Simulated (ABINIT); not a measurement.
# Quasiparticle gap of PbI2 (P-3m1) in ABINIT, part 3 of 3

Wanted: ground state, empty states, screening and self-energy for PbI2 (P-3m1).

ABINIT 10.8.3; PBE and many-body steps on it, plane waves. Known limits of the many-body steps: not at the basis limit; exchange with frozen shells missing; no spin-orbit coupling; coarse k mesh.

So far. Step 3 (Bands along the symmetry lines): The gap is 2.221 eV, as in the run before at this level. Step 4 (Empty states on the mesh, 3×3×2 mesh, 118 bands): On this mesh the gap is 2.221 eV.

### Step 5. Screening, 3×3×2 mesh, 108 bands, screening to 108.8 eV

The RPA dielectric matrix is built and inverted for each q.

This step: RPA screening on PBE, plane waves, norm-conserving pseudopotentials.

run.abi reads:

```
acell 3*1.0 Angstrom
rprim 
  4.554999999978 0.000000000005 0.000000000000
  -2.277499999993 3.944745714217 0.000000000000
  0.000000000000 0.000000000000 6.977000000000
ntypat 2
znucl 82 53
natom 3
typat 1 2 2
xred 
  0.000000000000 0.000000000000 0.000000000000
  0.333333333333 0.666666666667 0.265000000000
  0.666666666667 0.333333333333 0.735000000000
pp_dirpath "pseudos"
pseudos "Pb.upf, I.upf"
ecut 31
ngkpt 3 3 2
nshiftk 1
shiftk 0 0 0
kptopt 1
chksymbreak 0
istwfk *1
occopt 1
irdwfk 1
optdriver 3
nband 108
ecuteps 4
inclvkb 2
awtr 1
symchi 1
indata_prefix "in"
outdata_prefix "out"
tmpdata_prefix "tmp"
```

Launch:

```bash
> OMP_NUM_THREADS=1 mpirun -n 4 abinit run.abi > log
```

Numbers of over 12 decimals in the logs are rounded to 6 here.

The program printed:

```text
.Version 10.8.3 of ABINIT. v10.8.2 released Aug 2026.

 Symmetries : space group P-3 m 1 (#164); Bravais hP (primitive hexag.)
[... echo of the input left out ...]
== DATASET  1 ==================================================================
-   mpi_nproc: 4, omp_nthreads: 1 (-1 if OMP is not activated)

--- !DatasetInfo
iteration_state: {dtset: 1, }
dimensions: {natom: 3, nkpt: 6, mband: 108, nsppol: 1, nspinor: 1, nspden: 1, mpw: 7018, }
cutoff_energies: {ecut:  31.0, pawecutdg:  -1.0, }
electrons: {nelect:   2.80000000E+01, charge:   0.00000000E+00, occopt:   1.00000000E+00, tsmear:   1.00000000E-02, }

 SCREENING: Calculation of the susceptibility and dielectric matrices

 Based on a program developped by R.W. Godby, V. Olevano, G. Onida, and L. Reining.
 Incorporated in ABINIT by V. Olevano, G.-M. Rignanese, and M. Torrent.
.Using double precision arithmetic ; gwpc =  8

[... cell and pseudopotentials left out ...]
--------------------------------------------------------------------------------

 ==== K-mesh for the wavefunctions ====
 Number of points in the irreducible wedge :     6
[... list of points left out ...]
 Together with 12 symmetry operations and time-reversal symmetry
 yields    18 points in the full Brillouin Zone.

 ==== Q-mesh for the screening function ====
 Number of points in the irreducible wedge :     6
[... list of points left out ...]
 Together with 12 symmetry operations and time-reversal symmetry
 yields    18 points in the full Brillouin Zone.

 setmesh: FFT mesh size selected  =    25x   25x   45
          total number of points  =        28125

 vcoul_init : cutoff-mode = AUXILIARY_FUNCTION
 q-points for optical limit:   1
     1)      0.000010    0.000020    0.000030

- screening: taking advantage of time-reversal symmetry
- Maximum band index for partially occupied states nbvw = 14
- Remaining bands to be divided among processors   nbcw = 94
- Number of bands treated by each node ~23

 Number of electrons calculated from density =   28.0000; Expected =   28.0000
 average of density, n =  0.033097
 r_s =    1.9322
 omega_plasma =   17.5488 [eV]

 calculating chi0 at frequencies [eV] :
  1    0.000000E+00    0.000000E+00
  2    0.000000E+00    1.754883E+01

--------------------------------------------------------------------------------
  q-point number  1        q = ( 0.000000, 0.000000, 0.000000) [r.l.u.]
--------------------------------------------------------------------------------
[... chi0 elements left out ...]
 For q-point:  0.000010 0.000020 0.000030
  dielectric constant =   6.1305
  dielectric constant without local fields =   7.6654

  Average fulfillment of the sum rule on Im[epsilon] for q-point    1 :     82.80  [%]
[... wings left out ...]
  q-point number  2        q = ( 0.333333, 0.000000, 0.000000) [r.l.u.]
--------------------------------------------------------------------------------
[... chi0 elements left out ...]
  Average fulfillment of the sum rule on Im[epsilon] for q-point    2 :     91.97  [%]

 [... 4 further q-points ...]
```

The job ended after 22 s (4 MPI ranks of Arm Neoverse V1, shared host; peak memory 0.86 GiB; 87 s of CPU time).

Numbers from this step:

* ε∞ with local fields, on this mesh, along the program's q direction: 6.130
* the same without local fields: 7.665
* plasma frequency: 17.55 eV
* plane waves in the screening matrix: 311

Local fields lower ε∞ by 20 %. On a Γ-centred mesh this coarse the value itself is usually too large, while a short band sum pulls it down.

### Step 6. Self-energy, 3×3×2 mesh, 108 bands, screening to 108.8 eV

The self-energy is evaluated for the states that the input lists, and the levels follow from it, in one-shot runs by the linearised quasiparticle equation.

This step: G0W0 on PBE, plane waves, norm-conserving pseudopotentials.

run.abi, as its differences from that of step 5:

```diff
@@ -24,8 +24,17 @@
 irdwfk 1
-optdriver 3
+optdriver 4
 nband 108
+gwcalctyp 0
+ecutsigx 31
+symsigma 1
+nkptgw 2
+kptgw 
+  0.0000000000 0.0000000000 0.5000000000
+  0.0000000000 0.0000000000 0.0000000000
+bdgw 
+  12 17
+  12 17
 ecuteps 4
-inclvkb 2
-awtr 1
-symchi 1
+irdscr 1
+ppmodel 1
 indata_prefix "in"
```

The program printed:

```text
.Version 10.8.3 of ABINIT. v10.8.2 released Aug 2026.

 Symmetries : space group P-3 m 1 (#164); Bravais hP (primitive hexag.)
[... echo of the input left out ...]
== DATASET  1 ==================================================================
-   mpi_nproc: 4, omp_nthreads: 1 (-1 if OMP is not activated)

--- !DatasetInfo
iteration_state: {dtset: 1, }
dimensions: {natom: 3, nkpt: 6, mband: 108, nsppol: 1, nspinor: 1, nspden: 1, mpw: 7018, }
cutoff_energies: {ecut:  31.0, pawecutdg:  -1.0, }
electrons: {nelect:   2.80000000E+01, charge:   0.00000000E+00, occopt:   1.00000000E+00, tsmear:   1.00000000E-02, }

 SIGMA: Calculation of the GW corrections

 Based on a program developped by R.W. Godby, V. Olevano, G. Onida, and L. Reining.
 Incorporated in ABINIT by V. Olevano, G.-M. Rignanese, and M. Torrent.
.Using double precision arithmetic ; gwpc =  8

[... cell and pseudopotentials left out ...]
--------------------------------------------------------------------------------

 ==== K-mesh for the wavefunctions ====
 Number of points in the irreducible wedge :     6
[... list of points left out ...]
 Together with 12 symmetry operations and time-reversal symmetry
 yields    18 points in the full Brillouin Zone.

 ==== Q-mesh for screening function ====
 Number of points in the irreducible wedge :     6
[... list of points left out ...]
 Together with 12 symmetry operations and time-reversal symmetry
 yields    18 points in the full Brillouin Zone.

 vcoul_init : cutoff-mode = AUXILIARY_FUNCTION
 q-points for optical limit:   1
     1)      0.000010    0.000020    0.000030
 setmesh: FFT mesh size selected  =    40x   40x   72
          total number of points  =       115200

 Number of electrons calculated from density =   28.0000; Expected =   28.0000
 average of density, n =  0.033097
 r_s =    1.9322
 omega_plasma =   17.5488 [eV]

 === KS Band Gaps ===
  >>>> For spin  1
   Minimum direct gap =   2.2206 [eV], located at k-point      :   0.0000  0.0000  0.5000
   Fundamental gap    =   2.2206 [eV], Top of valence bands at :   0.0000  0.0000  0.5000
                                       Bottom of conduction at :   0.0000  0.0000  0.5000
 SIGMA fundamental parameters:
 PLASMON POLE MODEL  1
 number of plane-waves for SigmaX                 6957
 number of plane-waves for SigmaC and W            311
 number of plane-waves for wavefunctions          6957
 number of bands                                   108
 number of independent spin polarizations            1
 number of spinorial components                      1
 number of k-points in IBZ                           6
 number of q-points in IBZ                           6
 number of symmetry operations                      12
 number of k-points in BZ                           18
 number of q-points in BZ                           18
 number of frequencies for dSigma/dE                 9
 frequency step for dSigma/dE [eV]                0.25
 number of omega for Sigma on real axis              0
 max omega for Sigma on real axis  [eV]           0.00
 zcut for avoiding poles [eV]                     0.10

 EPSILON^-1 parameters (SCR file):
 dimension of the eps^-1 matrix on file            311
 dimension of the eps^-1 matrix used               311
 number of plane-waves for wavefunctions          6957
 number of bands                                   108
 number of q-points in IBZ                           6
 number of frequencies                               2
 number of real frequencies                          1
 number of imag frequencies                          1

 matrix elements of self-energy operator (all in [eV])

 Perturbative Calculation

--- !SelfEnergy_ee
iteration_state: {dtset: 1, }
kpoint     : [   0.000,    0.000,    0.500, ]
spin       : 1
KS_gap     :    2.221
QP_gap     :    2.787
Delta_QP_KS:    0.566
data: !SigmaeeData |
     Band     E0 <VxcDFT>   SigX SigC(E0)      Z dSigC/dE  Sig(E)    E-E0       E
       12   0.543 -11.450 -14.019   2.092   0.779  -0.283 -11.822  -0.372   0.171
       13   0.543 -11.450 -14.019   2.092   0.779  -0.283 -11.822  -0.372   0.171
       14   1.299 -11.859 -13.771   1.503   0.788  -0.269 -12.181  -0.322   0.977
       15   3.520  -8.922  -5.802  -2.819   0.811  -0.233  -8.678   0.244   3.764
       16   4.474 -10.002  -6.950  -2.682   0.804  -0.244  -9.704   0.298   4.771
       17   4.474 -10.002  -6.950  -2.682   0.804  -0.244  -9.704   0.298   4.771

--- !SelfEnergy_ee
iteration_state: {dtset: 1, }
kpoint     : [   0.000,    0.000,    0.000, ]
spin       : 1
KS_gap     :    3.170
QP_gap     :    3.852
Delta_QP_KS:    0.682
data: !SigmaeeData |
     Band     E0 <VxcDFT>   SigX SigC(E0)      Z dSigC/dE  Sig(E)    E-E0       E
       12   0.365 -11.332 -13.985   2.140   0.777  -0.287 -11.730  -0.398  -0.033
       13   0.365 -11.332 -13.985   2.140   0.777  -0.287 -11.730  -0.398  -0.033
       14   0.593 -11.408 -13.980   2.065   0.779  -0.284 -11.803  -0.395   0.197
       15   3.762  -9.089  -5.925  -2.808   0.808  -0.237  -8.802   0.287   4.050
       16   4.664 -10.191  -7.064  -2.720   0.802  -0.246  -9.864   0.327   4.991
       17   4.664 -10.191  -7.064  -2.720   0.802  -0.246  -9.864   0.326   4.991

== END DATASET(S) ==============================================================
================================================================================

 -outvars: echo values of variables after computation  --------
           etotal      0.0000000000E+00
            nband         108
             nkpt           6
          spgroup         164
 [... the other variables as echoed above ...]

 Calculation completed.
```

Wall time 13 s (4 MPI ranks); peak memory 0.84 GiB; 50 s of CPU time.

This step gave:

```yaml
g0w0_gap_on_the_points_computed: 2.787 eV
starting_gap_on_the_mesh: 2.221 eV
k_of_the_valence_top: 0, 0, 0.5
k_of_the_conduction_bottom: 0, 0, 0.5
z_at_the_valence_top: 0.788
z_at_the_conduction_bottom: 0.811
least_direct_g0w0_gap_on_the_computed_points: 2.787 eV
```

The gap on the mesh goes from 2.22 eV to 2.79 eV, a correction of +0.57 eV.

Limits: finite bands, cutoff and mesh; exchange with frozen shells missing; no spin-orbit coupling; coarse k mesh. v1 is the top filled band, c1 the lowest empty one. Levels before and after the correction, in eV, zero at the valence-band top of each column:

```
           conduction bottom  valence top
Kohn-Sham               2.22         0.00
     G0W0               2.79         0.00
```

```
                     level  energy (eV)
Kohn-Sham  (0 0 0.5) v3-v2       -0.756
Kohn-Sham     (0 0 0.5) v1        0.000
Kohn-Sham     (0 0 0.5) c1        2.221
Kohn-Sham  (0 0 0.5) c2-c3        3.174
     G0W0  (0 0 0.5) v3-v2       -0.806
     G0W0     (0 0 0.5) v1        0.000
     G0W0     (0 0 0.5) c1        2.787
     G0W0  (0 0 0.5) c2-c3        3.794
```

### Step 7. Where the time went

Times are wall times on 4 MPI ranks of Arm Neoverse V1, shared host, good to a factor of about two.

```
                          step  time  share  memory (GiB)
                  ground state  41 s   22 %          0.41
bands along the symmetry lines  54 s   28 %          0.45
      empty states on the mesh  61 s   32 %          0.38
                     screening  22 s   11 %          0.86
                   self-energy  13 s    7 %          0.84
```

### Step 8. Results

| Quantity | Value |
| --- | --- |
| PBE gap | 2.22 eV, direct |
| G0W0 gap on the mesh | 2.79 eV |
| GW settings | 3×3×2 mesh, 108 bands, screening to 108.8 eV, Godby-Needs plasmon pole |
| known limits | not at the basis limit; exchange with frozen shells missing; no spin-orbit coupling; coarse k mesh |

What this shows: G0W0 moves the gap on the mesh from 2.22 eV to 2.79 eV (+0.57 eV), with Z of 0.79 and 0.81 at the edges. Local fields lower the RPA ε∞ on this mesh from 7.67 to 6.13; a Γ-centred mesh this coarse tends to raise both, most where the direct gap is narrow, while a short band sum lowers them. Only 2 of the mesh's irreducible points were corrected, so a valley elsewhere could overtake. Bands and cutoff are finite, so the gap is not at the basis limit. The miss can reach some tenths of an eV and take either sign; the mesh is an error of its own. In the G0W0 run levels were corrected at 2 k points alone, so a gap called «on the mesh» is the least over those, and an edge elsewhere would be missed. The 3×3×2 mesh is coarse for this cell, which bears on the long-range parts of exchange and screening. Where an edge is built on 6p states of lead, bismuth or thallium, scalar-relativistic gaps usually stand too wide, by a few tenths to over one eV. The norm-conserving file of at least one element keeps a d shell over frozen s and p shells of the same row. Exchange with those shells is missing from the self-energy, an error of 0.3 to 0.9 eV in cases checked, whose sign depends on which edge lies on those atoms. The many-body steps are scalar-relativistic: spin-orbit coupling is not in them.

[Paths, hosts, dates, memory and timing lines, banners, echoed tables and standing remarks are left out of the program output.]

[Logs are printed without paths, hosts, clocks, repeated set-up lines and the standing remarks that a program may print on its own settings, such as how far it seeks lower states.]

[Runs of the session that timed out or met a known fault of the program may be left out.]

[Hosts, paths, dates, database ids (printed as entryN), source tags and the programs' standing remarks are cut or masked in the printed files.]

[G0W0 gaps are taken among the corrected bands and points alone; a level outside them can change the order at an edge.]

[Where the unnamed code stands beside ABINIT at settings called matched, ABINIT's density can come from a denser mesh and the files from another edition; pairs whose starting gaps differed by over 0.03 eV were left out, so agreement reads better than it is.]
